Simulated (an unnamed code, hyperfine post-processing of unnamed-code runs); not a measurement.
## NaGdSe2: paramagnetic NMR shifts

Wanted: contact shifts and dipolar anisotropies of 23Na and 77Se in paramagnetic NaGdSe2 at 340 K.

Method: DFT, PBEsol+U, plane-wave PAW, default files (PAW set soft_2), collinear spin, scalar-relativistic, in the unnamed code.

## 1. The structure

It takes space group R-3m (No. 166, trigonal). The conventional cell has a = 4.171 Å, b = 4.171 Å, c = 20.737 Å, α = 90.00°, β = 90.00°, γ = 120.00°. Gd has 6 Se at 2.89 Å nearest. Nearest to Se lie 3 Gd at 2.89 Å and 3 Na at 3.04 Å. Nearest to Na lie 6 Se at 3.04 Å. Farther neighbours and most contacts between anions are not listed.

The cell is a computed entry of the Materials Project; it need not be the form that is stable at ambient conditions. The run's cell holds 8 atoms, a multiple of the primitive cell, so that one ion can be reversed against another. The atoms were relaxed beforehand at this level of theory at fixed cell, with all moments parallel.

## 2. All moments parallel

With all Gd moments parallel, the spin density at each nucleus is that of the fully magnetised paramagnet. A Hubbard U holds the open shell closer to the ion than the plain functional does, which changes how much spin reaches the ligands.

File input.yaml:

```yaml
crystal:
  lattice:
    - [-2.08535379, 3.61193871, 0.0]
    - [-8.34141514, 0.0, 0.0]
    - [-2.08535379, 1.20397957, 6.91234536]
  atoms:
    - { symbol: Gd, position: [0.0, 0.0, 0.0], spin: 7.0 }
    - { symbol: Gd, position: [0.0, 0.5, 0.0], spin: 7.0 }
    - { symbol: Se, position: [0.7436048871, 0.3717556516, 0.7692789225] }
    - { symbol: Se, position: [0.7436048871, 0.8717556516, 0.7692789225] }
    - { symbol: Se, position: [0.2563951129, 0.1282443484, 0.2307210775] }
    - { symbol: Se, position: [0.2563951129, 0.6282443484, 0.2307210775] }
    - { symbol: Na, position: [0.5, 0.25, 0.5] }
    - { symbol: Na, position: [0.5, 0.75, 0.5] }
magnetization:
  spin_polarized: true
kpoints:
  mp_grid: { grid: [6, 6, 6] }
scf:
  lower_state_search: "off"
  occupations: { method: fermi_dirac, width: 0.02 }
hamiltonian:
  xc: pbesol
  hubbard: [{ species: Gd, l: f, u_eff: 6 }]
output:
  efg:
    contact_densities: true
    quadrupole_moments_barn: { Gd: 1.27, Na: 0.104 }
  forces: false
  write_density: true
  write_potential: true
  elf: true
  volumetric_format: npy
```

Started as:

```bash
> dft run input.yaml --threads 4 --pin off --max-ram 8192MiB --backend cpu --events-out ev --progress --plain --runs-dir out
```

Numbers of over 12 decimals in the logs are rounded to 6 here.

What it wrote:

```text
[a pick of lines, long numbers rounded; other set-up, energy and force rows are left out]
Functional definition: PBEsol
Crystal: 8 atoms, lattice volume = 208.260 Å³
Basis set: ecut = 420 eV, 4047 PW (Γ)
Symmetry: 8 space group operations
Magnetic group: BNS 12.58 (UNI 65), of the structure as read, at distance tolerance 5.9e-5 Å
k-points: 68 of 216
Functional: x = pbesol(κ = 0.804, μ = 0.123457), c = pbesol(β = 0.046)
SCF iter   1: F=—  HF=-43116.120806 eV  |F-HF|=—  |Δ(HF+E_count)|=         —  Δρ=1.56e-1 (↑1.56e-1 ↓8.09e-2)  dr2=6.57e1  dr2_m=2.16e1  M=12.518 μB ∫|m|=12.793 μB  β_m=1.00  ethr=3.10e-3  ⟨swp⟩=6.0  Hψ=39705  notcnv=0  defer=30
preconditioner: auto → Kerker (q_TF=auto, 2.482 Å⁻¹)  [metal: Δε(μ)=0.009 eV  Ē_g=8.418 eV  σ=0.020 eV  W_gap=0.12  n_scr=54 (ndim 8)  ℏωp=17.5 eV  f_vac=0.001  D(μ)=34.58/eV (n_scr^D=580)]
SCF iter   2: F=—  HF=-43114.867660 eV  |F-HF|=—  |Δ(HF+E_count)|=    1.25e0  Δρ=9.67e-2 (↑5.84e-2 ↓9.67e-2)  dr2=4.49e0  dr2_m=1.08e1  M=14.000 μB ∫|m|=14.537 μB  β_m=1.00  ethr=3.10e-3  ⟨swp⟩=4.5  Hψ=24114  notcnv=0  defer=958
preconditioner: auto → Resta (q_TF=auto, 2.482 Å⁻¹)  ε∞=4.9  [insulator: Δε(μ)=1.137 eV  Ē_g=8.805 eV  σ=0.020 eV  W_gap=1.00  n_scr=54 (ndim 8)  ℏωp=17.5 eV  f_vac=0.000  D(μ)=0.00/eV (n_scr^D=0)  ε∞_Penn≈4.9]
SCF iter   3: F=—  HF=-43109.699257 eV  |F-HF|=—  |Δ(HF+E_count)|=    5.17e0  Δρ=2.07e-2 (↑1.37e-2 ↓2.07e-2)  dr2=1.75e0  dr2_m=9.17e-2  M=14.000 μB ∫|m|=14.549 μB  β_m=1.00  ethr=3.10e-3  ⟨swp⟩=3.7  Hψ=21513  notcnv=0  defer=927
SCF iter   4: F=—  HF=-43113.671373 eV  |F-HF|=—  |Δ(HF+E_count)|=    3.97e0  Δρ=6.84e-3 (↑6.84e-3 ↓4.57e-3)  dr2=2.08e-1  dr2_m=7.96e-3  M=14.000 μB ∫|m|=14.401 μB  β_m=0.30  ethr=1.48e-3  ⟨swp⟩=3.7  Hψ=22049  notcnv=0  defer=946
SCF iter   5: F=—  HF=-43115.638702 eV  |F-HF|=—  |Δ(HF+E_count)|=    1.97e0  Δρ=3.51e-3 (↑3.50e-3 ↓3.51e-3)  dr2=7.56e-2  dr2_m=7.07e-4  M=14.000 μB ∫|m|=14.440 μB  β_m=0.59  ethr=1.76e-4  ⟨swp⟩=4.0  Hψ=21900  notcnv=0  defer=971
SCF iter   6: F=—  HF=-43117.712178 eV  |F-HF|=—  |Δ(HF+E_count)|=    2.07e0  Δρ=2.50e-3 (↑1.64e-3 ↓2.50e-3)  dr2=4.70e-2  dr2_m=5.51e-4  M=14.000 μB ∫|m|=14.437 μB  β_m=0.53  ethr=6.40e-5  ⟨swp⟩=3.8  Hψ=19947  notcnv=0  defer=1023
SCF iter   7: F=—  HF=-43117.680399 eV  |F-HF|=—  |Δ(HF+E_count)|=   3.18e-2  Δρ=1.14e-3 (↑1.14e-3 ↓9.75e-4)  dr2=3.63e-3  dr2_m=1.60e-3  M=14.000 μB ∫|m|=14.432 μB  β_m=0.77  ethr=3.98e-5  ⟨swp⟩=3.8  Hψ=21776  notcnv=0  defer=1118
SCF iter   8: F=—  HF=-43117.680809 eV  |F-HF|=—  |Δ(HF+E_count)|=   4.10e-4  Δρ=3.15e-4 (↑3.15e-4 ↓2.59e-4)  dr2=7.56e-4  dr2_m=3.96e-5  M=14.000 μB ∫|m|=14.432 μB  β_m=0.88  ethr=3.07e-6  ⟨swp⟩=2.3  Hψ=15161  notcnv=0  defer=1151
SCF iter   9: F=—  HF=-43117.681086 eV  |F-HF|=—  |Δ(HF+E_count)|=   2.77e-4  Δρ=8.85e-5 (↑8.85e-5 ↓8.66e-5)  dr2=1.04e-4  dr2_m=2.38e-6  M=14.000 μB ∫|m|=14.432 μB  β_m=0.84  ethr=6.40e-7  ⟨swp⟩=2.0  Hψ=17642  notcnv=0  defer=1151
SCF iter  10: F=—  HF=-43117.681076 eV  |F-HF|=—  |Δ(HF+E_count)|=   9.92e-6  Δρ=4.32e-5 (↑4.32e-5 ↓3.89e-5)  dr2=2.20e-5  dr2_m=4.88e-7  M=14.000 μB ∫|m|=14.432 μB  β_m=0.88  ethr=8.77e-8  ⟨swp⟩=2.0  Hψ=17488  notcnv=0  defer=1151
SCF iter  11: F=—  HF=-43117.681283 eV  |F-HF|=—  |Δ(HF+E_count)|=   2.07e-4  Δρ=1.18e-5 (↑1.18e-5 ↓1.10e-5)  dr2=1.74e-6  dr2_m=1.94e-8  M=14.000 μB ∫|m|=14.432 μB  β_m=0.88  ethr=1.87e-8  ⟨swp⟩=2.0  Hψ=17699  notcnv=0  defer=1151
SCF iter  12: F=—  HF=-43117.681284 eV  |F-HF|=—  |Δ(HF+E_count)|=   1.06e-6  Δρ=3.28e-6 (↑3.13e-6 ↓3.28e-6)  dr2=1.28e-7  dr2_m=5.99e-10  M=14.000 μB ∫|m|=14.432 μB  β_m=0.94  ethr=1.47e-9  ⟨swp⟩=2.4  Hψ=16111  notcnv=0  defer=1151
SCF iter  13: F=-43117.681284 eV  HF=-43117.681284 eV  |F-HF|=1.09e-9  |Δ(HF+E_count)|=   1.04e-7  Δρ=8.86e-7 (↑8.86e-7 ↓7.73e-7)  dr2=7.40e-9  dr2_m=1.93e-10  M=14.000 μB ∫|m|=14.432 μB  ethr=8.47e-11  ⟨swp⟩=10.7  Hψ=39702  notcnv=0
SCF 1 converged in 13 iterations: F = -43117.681284 eV  dr2 = 7.40e-9
SCF converged after 13 iterations
Magnetization: 14.0000 μB (66.0000 up, 52.0000 down)
Absolute magnetization: 14.4234 μB (∫|ρ↑−ρ↓|, with the PAW one-centre terms)
Per-site moments (μB) at R_I (Å): [(7.004332, 1.191307), (7.004332, 1.191307), (-0.039200, 1.191307), (-0.039200, 1.191307), (-0.039200, 1.191307), (-0.039200, 1.191307), (-0.00389537, 1.255407), (-0.00389537, 1.255407)]
Free energy (F): -43117.681284 eV
Fermi energy:    8.174907 eV
--- PAW observables at the nuclei: V_zz in 10²¹ V/m², potentials from the cell's mean, atoms counted from 1 ---
  atom   1  Gd V_zz =    +2.123779   η = 0.0155   by run symmetry: allowed   C_q = +65.2180 MHz
            electrostatic potential = -11770.856024 V   contact ρ = 3977472.905936 e/Å³   contact ρ_s (e/Å³): all electrons +6.129230, valence +77.661944
  atom   2  Gd V_zz =    +2.123779   η = 0.0155   by run symmetry: allowed   C_q = +65.2180 MHz
            electrostatic potential = -11770.856024 V   contact ρ = 3977472.905936 e/Å³   contact ρ_s (e/Å³): all electrons +6.129230, valence +77.661944
  atom   3  Se V_zz =    -0.153866   η = 0.5972   by run symmetry: allowed
            electrostatic potential = -4710.506523 V   contact ρ = 262388.150072 e/Å³   contact ρ_s (e/Å³): all electrons -0.304123, valence -0.249218
  atom   4  Se V_zz =    -0.153866   η = 0.5972   by run symmetry: allowed
            electrostatic potential = -4710.506523 V   contact ρ = 262388.150072 e/Å³   contact ρ_s (e/Å³): all electrons -0.304123, valence -0.249218
  atom   5  Se V_zz =    -0.153866   η = 0.5972   by run symmetry: allowed
            electrostatic potential = -4710.506523 V   contact ρ = 262388.150072 e/Å³   contact ρ_s (e/Å³): all electrons -0.304123, valence -0.249218
  atom   6  Se V_zz =    -0.153866   η = 0.5972   by run symmetry: allowed
            electrostatic potential = -4710.506523 V   contact ρ = 262388.150072 e/Å³   contact ρ_s (e/Å³): all electrons -0.304123, valence -0.249218
  atom   7  Na V_zz =    -0.091431   η = 0.0186   by run symmetry: allowed   C_q = -0.2299 MHz
            electrostatic potential = -979.926511 V   contact ρ = 5876.064606 e/Å³   contact ρ_s (e/Å³): all electrons -0.037295, valence -0.036484
  atom   8  Na V_zz =    -0.091431   η = 0.0186   by run symmetry: allowed   C_q = -0.2299 MHz
            electrostatic potential = -979.926511 V   contact ρ = 5876.064606 e/Å³   contact ρ_s (e/Å³): all electrons -0.037295, valence -0.036484
--- Band table (eV; the first three rows and the last of 136) ---
  k-point 0 ↑: bands = ["-43.2404", "-43.2401", "-38.6817", "-38.6801", "-38.6801", "-38.6801", "-38.6800", "-38.6800", "-38.6800", "-38.6799", "-38.6744", "-38.6744", "-38.6743", "-38.6743", "-38.6743", "-38.6742", "-38.6742", "-38.6742", "-38.6741", "-38.6741", "-38.6741", "-38.6741", "-37.2595", "-37.2514", "-15.3329", "-15.3264", "-15.3244", "-15.3225", "-15.3220", "-15.3220", "-14.7278", "-14.6773", "-14.6301",  [...]
  k-point 1 ↑: bands = ["-43.2404", "-43.2401", "-38.6817", "-38.6801", "-38.6801", "-38.6801", "-38.6800", "-38.6800", "-38.6800", "-38.6799", "-38.6744", "-38.6744", "-38.6743", "-38.6743", "-38.6743", "-38.6742", "-38.6742", "-38.6742", "-38.6741", "-38.6741", "-38.6741", "-38.6741", "-37.2595", "-37.2514", "-15.3330", "-15.3261", "-15.3245", "-15.3226", "-15.3220", "-15.3220", "-14.7277", "-14.6778", "-14.6300",  [...]
  k-point 2 ↑: bands = ["-43.2404", "-43.2401", "-38.6817", "-38.6801", "-38.6801", "-38.6801", "-38.6800", "-38.6800", "-38.6800", "-38.6799", "-38.6744", "-38.6744", "-38.6743", "-38.6743", "-38.6743", "-38.6742", "-38.6742", "-38.6742", "-38.6742", "-38.6742", "-38.6741", "-38.6740", "-37.2595", "-37.2514", "-15.3332", "-15.3255", "-15.3245", "-15.3228", "-15.3220", "-15.3220", "-14.7274", "-14.6786", "-14.6298",  [...]
  k-point 67 ↓: bands = ["-43.2413", "-43.2413", "-38.6873", "-38.6872", "-38.6868", "-38.6868", "-38.6868", "-38.6867", "-38.6867", "-38.6867", "-38.6813", "-38.6813", "-38.6813", "-38.6813", "-38.6811", "-38.6811", "-38.6811", "-38.6811", "-38.6807", "-38.6807", "-38.6807", "-38.6806", "-34.1754", "-34.1754", "-15.3321", "-15.3321", "-15.3279", "-15.3279", "-15.3243", "-15.3243", "-12.5078", "-12.5076", "-12.4154", [...]
Occupation matrices written to <dir>
```

Run time: 46 s. Hardware: 4 threads of Arm Neoverse V2, shared host; peak memory 2 GiB; 2.8 min of CPU time.

The cell holds 14.00 μB on 2 Gd, so S = 3.50. The contact field is B = (2μ₀/3) μB ρ_s, 7.769 T for 1 e/Å³, and A_iso = γB/(2πS) sums over all ions. The valence part leaves out the polarisation of the shells that the files keep in the core (H has none; for Li and Na most or all inner electrons count as valence):

| site | atom | atoms in cell | links to Gd | field (T) | valence part (T) | A_iso (MHz) |
| --- | --- | --- | --- | --- | --- | --- |
| Na | 7 | 2 | 12 Gd through links of 90° (12) and 176° (6) | -0.290 | -0.283 | -0.933 |
| Se | 3 | 4 | bonded to 3 Gd at 2.89 Å | -2.36 | -1.94 | -5.51 |

Spin density in the bc plane at fractional x = 0.000, with atoms of Gd within 0.2 Å of it.

Ten even steps from '_' (0 e/Å³) to '@' (13 e/Å³), each cell a mean:
```
##--________________..****..________________--
....__________________....____________________
______________________________________________
______________________________________________
______________________________________________
______________________________________________
______________________________________________
______________________________________________
______________________________________________
______________________________________________
______________________________________________
______________________________________________
______________________________________________
______________________________________________
______________________________________________
______________________________________________
______________________________________________
______________________________________________
--__________________::==::________________..--
@@--________________==@@**..______________..##
```
Columns run along b (8.3 Å), rows up along c (7.3 Å). Atoms in or near the plane, at fractional coordinates: Gd at (0.00, 0.00), Gd at (0.50, 0.00).

## 3. Spin flips

Above the ordering point the moments are not free: their couplings set the Weiss constant, which scales every shift. Reversing one ion measures these couplings, and shows at once how much of each shift that ion sends.

input.yaml: that of step 2 with these lines changed.

```diff
@@ -6,3 +6,3 @@
   atoms:
-    - { symbol: Gd, position: [0.0, 0.0, 0.0], spin: 7.0 }
+    - { symbol: Gd, position: [0.0, 0.0, 0.0], spin: -7.0 }
     - { symbol: Gd, position: [0.0, 0.5, 0.0], spin: 7.0 }
@@ -29,5 +29 @@
   forces: false
-  write_density: true
-  write_potential: true
-  elf: true
-  volumetric_format: npy
```

What it wrote:

```text
[a pick of lines, long numbers rounded; other set-up, energy and force rows are left out]
[...]
atom   1  Gd V_zz =    +2.143809   η = 0.0012   by run symmetry: allowed   C_q = +65.8331 MHz
[...]
atom   2  Gd V_zz =    +2.143809   η = 0.0012   by run symmetry: allowed   C_q = +65.8331 MHz
[...]
atom   3  Se V_zz =    -0.142163   η = 0.6646   by run symmetry: allowed
[...]
atom   4  Se V_zz =    -0.142163   η = 0.6646   by run symmetry: allowed
[...]
atom   5  Se V_zz =    -0.142163   η = 0.6646   by run symmetry: allowed
[...]
atom   6  Se V_zz =    -0.142163   η = 0.6646   by run symmetry: allowed
[...]
atom   7  Na V_zz =    -0.090827   η = 0.0142   by run symmetry: allowed   C_q = -0.2284 MHz
[...]
atom   8  Na V_zz =    -0.090827   η = 0.0142   by run symmetry: allowed   C_q = -0.2284 MHz
[...]
Occupation matrices written to <dir>
```

Run time: 22 s. Hardware: 4 threads; peak memory 2 GiB.

The parallel state has -43117.6813 eV at zero smearing. Each flip reverses one ion with all its periodic images. It gives an energy and, by half the change of the contact field, the share of that set of ions in each shift at 340 K (ppm; atoms of one site can get unlike shares):

| atom reversed | energy (eV) | change (meV) | Na | Se |
| --- | --- | --- | --- | --- |
| Gd1 | -43117.6827 | -1.4 | -859 | -9110 / -4900 |

In mean-field theory Θ = ΔE (S + 1) / (6 S k_B): Θ = -3 K. Couplings between an ion and its own images are missing, and in this cell images lie no farther than 1.2 times the shortest distance between magnetic ions, so couplings that may matter are lost and this Θ is not relied on. Θ = 0 is used for the shifts.

## 4. The ladder of functionals

Spin transfer to the ligands hangs on how far the functional delocalises the open shell, so other levels show how much the fields depend on it.

Contact fields (T) with all moments parallel; times on 4 threads of Arm Neoverse V2, shared host. HSE06 ran on a 4×4×4 mesh, against 6×6×6 for the first row. r2SCANh ran on a 4×4×4 mesh, against 6×6×6 for the first row. Each level takes the cutoff that its files ask for.

| level | moment (μB) | time | Na | Se |
| --- | --- | --- | --- | --- |
| PBEsol +U Gd 6 eV | 14.00 | 46 s | -0.290 | -2.36 |
| r2SCAN +U Gd 2 eV | 14.00 | 2.4 min | -0.354 | -4.18 |
| LDA +U Gd 6 eV | 14.00 | 43 s | -0.290 | -2.52 |
| HSE06 | 14.00 | 3.9 min | -0.234 | -2.57 |
| r2SCANh | 14.00 | 6.7 min | -0.327 | -4.14 |

## 5. Shifts at temperature

The shift is δ = B · g μB (S + 1) / (3 k_B (T − Θ)) with g = 2; at 340 K and Θ = 0 K one tesla gives 5927 ppm. The anisotropy is a sum over point dipoles on the Gd ions, scaled alike; on atoms bound to Gd, spin in their own p shell adds an anisotropy that this leaves out.

| site | nucleus | δ_iso (ppm) | reduced anisotropy (ppm) | asymmetry |
| --- | --- | --- | --- | --- |
| Na | 23Na | -1720 | 2700 | 0.00 |
| Se | 77Se | -14000 | -550 | 0.00 |

The reduced anisotropy is δ_zz − δ_iso, with zz the principal value farthest from δ_iso. The flips give a small Θ, as is common among 4f⁷ ions.

23Na MAS at 7.05 T (79.4 MHz), 62.5 kHz, 340 K; contact and dipolar shift alone, no orbital or quadrupolar part; lines under 1.5 % of the strongest are left out. Lines of the NMR spectrum (strongest = 100):

| position (ppm) | label | intensity |
| --- | --- | --- |
| -4077.5 | Na -3 | 3.5 |
| -3290.8 | Na -2 | 28 |
| -2504.1 | Na -1 | 100 |
| -1717.4 | Na centre | 59 |
| -930.7 | Na +1 | 27 |
| -143.9 | Na +2 | 41 |
| 642.8 | Na +3 | 13 |
| 1429.5 | Na +4 | 4.3 |

## 6. Outcome

```json
{
 "spin of Gd": "3.50",
 "Weiss constant, mean field (rough, not used)": "-3 K",
 "23Na contact shift at 340 K, Θ = 0 K": "-1720 ppm",
 "77Se contact shift at 340 K, Θ = 0 K": "-14000 ppm"
}
```

**Reading.** At 340 K the Gd moments shift 23Na on Na by -1720 ppm and 77Se on Se by -14000 ppm, scaled with a pure Curie law. No measured Weiss constant is at hand, and the one from single flips is too rough to scale with, so the shifts are given for a pure Curie law; each 30 K of Θ would move them by about 9 %. Over the levels shown that keep the moment, the field at Na runs from -0.354 T (r2SCAN +U Gd 2 eV) to -0.234 T (HSE06). 2 further runs of this session (trial settings, or flips that did not finish) are not shown. The shift of Na is negative: the spin density at the nucleus is opposite to the Gd moments, the mark of spin polarisation outweighing delocalisation. All this holds only well above the ordering temperature and the strongest exchange, neither of which is computed. The orbital (chemical) shift and the pseudocontact shift from g anisotropy are not included. The contact density that the log prints at Gd itself is not to be used: it has the opposite sign to measured fields of 4f⁷ ions. Fields at its neighbours can be tens of per cent off. For anions bound to the magnetic ion the point-dipole anisotropy lacks the spin in their own p orbitals, and their lines are broad and relax fast. The dipole sum is for a spherical crystallite; bulk susceptibility, which broadens real lines, and quadrupolar couplings are left out.

[Logs are printed without paths, hosts, clocks, repeated set-up lines and the standing remarks that a program may print on its own settings, such as how far it seeks lower states.]

[Hosts, paths, dates, database ids (printed as entryN), source tags and the programs' standing remarks are cut or masked in the printed files.]
